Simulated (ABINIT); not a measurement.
# Beyond one shot: SnS2 (Berndtite-2T), part 2 of 2

How far does self-consistency move the gap of SnS2 (Berndtite-2T)?

ABINIT 10.8.3; PBE and many-body steps on it, plane waves. Known limits of the many-body steps: not at the basis limit; no spin-orbit coupling; coarse k mesh.

So far. Step 17 (Self-consistent COHSEX, cycle 5): Against the cycle before, the gap moves by −0.027 eV.

The database entry behind the starting cell differs from later determinations by our own check (c about 0.5 % short), so it need not match the best structure at ambient conditions.

## Step 19: Screening, 3×3×2 mesh, 126 bands, screening to 136.1 eV

This step: RPA screening on PBE from quasiparticle energies and orbitals, plane waves, norm-conserving pseudopotentials.

The input, run.abi:

```
acell 3*1.0 Angstrom
rprim 
  3.639000000016 -0.000000000004 0.000000000000
  -1.819500000005 3.151466444388 0.000000000000
  0.000000000000 0.000000000000 5.868000000000
ntypat 2
znucl 50 16
natom 3
typat 1 2 2
xred 
  0.000000000000 0.000000000000 0.000000000000
  0.333333333333 0.666666666667 0.250000000000
  0.666666666667 0.333333333333 0.750000000000
pp_dirpath "pseudos"
pseudos "Sn.upf, S.upf"
ecut 38
ngkpt 3 3 2
nshiftk 1
shiftk 0 0 0
kptopt 1
chksymbreak 0
istwfk *1
occopt 1
irdwfk 1
optdriver 3
nband 126
ecuteps 5
inclvkb 2
awtr 1
symchi 1
gwcalctyp 27
nfreqre 1
nfreqim 0
irdqps 1
nqptdm 5
qptdm 
  0.3333333333 0.0000000000 0.0000000000
  0.3333333333 0.3333333333 0.0000000000
  0.0000000000 0.0000000000 0.5000000000
  0.3333333333 0.0000000000 0.5000000000
  0.3333333333 0.3333333333 0.5000000000
indata_prefix "in"
outdata_prefix "out"
tmpdata_prefix "tmp"
```

The input, mrgscr.stdin:

```
2
merged
q0_SCR
out_SCR
1
```

Command:

```console
OMP_NUM_THREADS=1 mpirun -n 8 abinit run.abi > log; mrgscr < mrgscr.stdin
```

Elapsed: 8.1 s, on 8 MPI ranks of AMD EPYC 7B13 (Zen 3), shared host; peak memory 1.3 GiB; 64 s of CPU time.

Numbers from this step:

```
plasma frequency                    : 26.39 eV
plane waves in the screening matrix : 245
```

This screening reads the quasiparticle levels of the cycle before.

## Step 20: Self-consistent COHSEX, cycle 6

This step: self-consistent COHSEX on PBE, plane waves, norm-conserving pseudopotentials.

run.abi, as its differences from that of step 19:

```diff
@@ -24,14 +24,10 @@
 irdwfk 1
-optdriver 3
+optdriver 4
 nband 126
-ecuteps 5
-inclvkb 2
-awtr 1
-symchi 1
 gwcalctyp 27
-nfreqre 1
-nfreqim 0
-irdqps 1
-nqptdm 5
-qptdm 
+ecutsigx 38
+symsigma 0
+nkptgw 6
+kptgw 
+  0.0000000000 0.0000000000 0.0000000000
   0.3333333333 0.0000000000 0.0000000000
@@ -41,2 +37,13 @@
   0.3333333333 0.3333333333 0.5000000000
+bdgw 
+  12 31
+  12 31
+  12 31
+  12 31
+  12 31
+  12 31
+ecuteps 5
+irdscr 1
+irdqps 1
+rhoqpmix 0.3
 indata_prefix "in"
```

Command:

```console
OMP_NUM_THREADS=1 mpirun -n 8 abinit run.abi > log
```

It took 15 s on 8 MPI ranks; peak memory 2.5 GiB.

This step gave:

* quasiparticle gap on the mesh: 3.632 eV
* gap of the density functional on the mesh: 1.903 eV
* k of the valence top: 0, 0, 0
* k of the conduction bottom: 0.3333, 0, 0.5
* least direct quasiparticle gap on the computed points: 3.729 eV

Against the cycle before, the gap moves by −0.016 eV.

## Step 21: Screening, 3×3×2 mesh, 126 bands, screening to 136.1 eV

This step: RPA screening on PBE, plane waves, norm-conserving pseudopotentials.

The input, run.abi:

```
acell 3*1.0 Angstrom
rprim 
  3.639000000016 -0.000000000004 0.000000000000
  -1.819500000005 3.151466444388 0.000000000000
  0.000000000000 0.000000000000 5.868000000000
ntypat 2
znucl 50 16
natom 3
typat 1 2 2
xred 
  0.000000000000 0.000000000000 0.000000000000
  0.333333333333 0.666666666667 0.250000000000
  0.666666666667 0.333333333333 0.750000000000
pp_dirpath "pseudos"
pseudos "Sn.upf, S.upf"
ecut 38
ngkpt 3 3 2
nshiftk 1
shiftk 0 0 0
kptopt 1
chksymbreak 0
istwfk *1
occopt 1
irdwfk 1
optdriver 3
nband 126
ecuteps 5
inclvkb 2
awtr 1
symchi 1
gwcalctyp 27
nfreqre 1
nfreqim 0
mbpt_sciss 1.769 eV
nqptdm 1
qptdm 
  0 0 0
indata_prefix "in"
outdata_prefix "out"
tmpdata_prefix "tmp"
```

Run time: 6.1 s. Hardware: 8 MPI ranks; peak memory 0.96 GiB; 47 s of CPU time.

This step gave:

* ε∞ with local fields, on this mesh, along the program's q direction: 8.165
* the same without local fields: 9.304
* plasma frequency: 26.39 eV
* plane waves in the screening matrix: 245

This screening uses the functional's bands under a rigid shift, the mean opening of the cycle before.

## Step 22: Screening, 3×3×2 mesh, 126 bands, screening to 136.1 eV

This step: RPA screening on PBE from quasiparticle energies and orbitals, plane waves, norm-conserving pseudopotentials.

run.abi, as its differences from that of step 21:

```diff
@@ -33,6 +33,10 @@
 nfreqim 0
-mbpt_sciss 1.769 eV
-nqptdm 1
+irdqps 1
+nqptdm 5
 qptdm 
-  0 0 0
+  0.3333333333 0.0000000000 0.0000000000
+  0.3333333333 0.3333333333 0.0000000000
+  0.0000000000 0.0000000000 0.5000000000
+  0.3333333333 0.0000000000 0.5000000000
+  0.3333333333 0.3333333333 0.5000000000
 indata_prefix "in"
```

mrgscr.stdin is that of step 19.

Command:

```console
OMP_NUM_THREADS=1 mpirun -n 8 abinit run.abi > log; mrgscr < mrgscr.stdin
```

It took 8.1 s on 8 MPI ranks; peak memory 1.3 GiB.

This step gave:

```yaml
plasma_frequency: 26.39 eV
plane_waves_in_the_screening_matrix: 245
```

This screening reads the quasiparticle levels of the cycle before.

## Step 23: Self-consistent COHSEX, cycle 7

This step: self-consistent COHSEX on PBE, plane waves, norm-conserving pseudopotentials.

run.abi, as its differences from that of step 22:

```diff
@@ -24,14 +24,10 @@
 irdwfk 1
-optdriver 3
+optdriver 4
 nband 126
-ecuteps 5
-inclvkb 2
-awtr 1
-symchi 1
 gwcalctyp 27
-nfreqre 1
-nfreqim 0
-irdqps 1
-nqptdm 5
-qptdm 
+ecutsigx 38
+symsigma 0
+nkptgw 6
+kptgw 
+  0.0000000000 0.0000000000 0.0000000000
   0.3333333333 0.0000000000 0.0000000000
@@ -41,2 +37,13 @@
   0.3333333333 0.3333333333 0.5000000000
+bdgw 
+  12 31
+  12 31
+  12 31
+  12 31
+  12 31
+  12 31
+ecuteps 5
+irdscr 1
+irdqps 1
+rhoqpmix 0.3
 indata_prefix "in"
```

Command:

```console
OMP_NUM_THREADS=1 mpirun -n 8 abinit run.abi > log
```

The job ended after 16 s (8 MPI ranks; peak memory 2.5 GiB; 2.1 min of CPU time).

Numbers from this step:

```
quasiparticle gap on the mesh                         : 3.621 eV
gap of the density functional on the mesh             : 1.903 eV
k of the valence top                                  : 0, 0, 0
k of the conduction bottom                            : 0.3333, 0, 0.5
least direct quasiparticle gap on the computed points : 3.721 eV
```

Against the cycle before, the gap moves by −0.011 eV.

## Step 24: The runs together

Times are wall times on 8 MPI ranks of AMD EPYC 7B13 (Zen 3), shared host, good to a factor of about two. A run's time includes the screening step that it read.

```
                            run   mesh  bands  screening cutoff (eV)  DFT gap (eV)  gap on the mesh (eV)  direct (eV)  ε∞ used  time
                           G0W0  3×3×2    126                  136.1         1.903                 2.796        2.882    11.03  19 s
self-consistent COHSEX, cycle 1  3×3×2    126                  136.1         1.903                 3.407        3.465    11.03  27 s
self-consistent COHSEX, cycle 2  3×3×2    126                  136.1         1.903                 3.706        3.772     8.44  29 s
self-consistent COHSEX, cycle 3  3×3×2    126                  136.1         1.903                 3.711        3.783     8.10  29 s
self-consistent COHSEX, cycle 4  3×3×2    126                  136.1         1.903                 3.675        3.757     8.09  29 s
self-consistent COHSEX, cycle 5  3×3×2    126                  136.1         1.903                 3.648        3.739     8.13  29 s
self-consistent COHSEX, cycle 6  3×3×2    126                  136.1         1.903                 3.632        3.729     8.15  29 s
self-consistent COHSEX, cycle 7  3×3×2    126                  136.1         1.903                 3.621        3.721     8.16  30 s
```

## Step 25: Results

* G0W0: 2.796 eV
* self-consistent COHSEX, cycle 1: 3.407 eV
* self-consistent COHSEX, cycle 2: 3.706 eV
* self-consistent COHSEX, cycle 3: 3.711 eV
* self-consistent COHSEX, cycle 4: 3.675 eV
* self-consistent COHSEX, cycle 5: 3.648 eV
* self-consistent COHSEX, cycle 6: 3.632 eV
* self-consistent COHSEX, cycle 7: 3.621 eV
* known limits: not at the basis limit; no spin-orbit coupling; coarse k mesh

In words: Only the bands that the input lists are updated; the others, empty or deep, keep the functional's energies or take a rigid shift. Self-consistent COHSEX ends at 3.62 eV, +0.83 eV from G0W0, after 7 cycles that took 3.2 min beside the first screening; the last moved the gap by 0.011 eV. Bands and cutoff are finite, so the gap is not at the basis limit. The miss can reach some tenths of an eV and take either sign; the mesh is an error of its own. A denser mesh or path gives a starting gap of 1.42 eV: the GW mesh misses a band edge, so its gaps are not the fundamental one. The 3×3×2 mesh is coarse for this cell, which bears on the long-range parts of exchange and screening. In the updated screening the q = 0 part is built from Kohn-Sham bands under a rigid shift, the other q from the quasiparticle levels. The many-body steps are scalar-relativistic: spin-orbit coupling is not in them.

[Paths, hosts, dates, memory and timing lines, banners, echoed tables and standing remarks are left out of the program output.]

[Logs are printed without paths, hosts, clocks, repeated set-up lines and the standing remarks that a program may print on its own settings, such as how far it seeks lower states.]

[Runs of the session that timed out or met a known fault of the program may be left out.]

[Hosts, paths, dates, database ids (printed as entryN), source tags and the programs' standing remarks are cut or masked in the printed files.]

[G0W0 gaps are taken among the corrected bands and points alone; a level outside them can change the order at an edge.]

[Where the unnamed code stands beside ABINIT at settings called matched, ABINIT's density can come from a denser mesh and the files from another edition; pairs whose starting gaps differed by over 0.03 eV were left out, so agreement reads better than it is.]
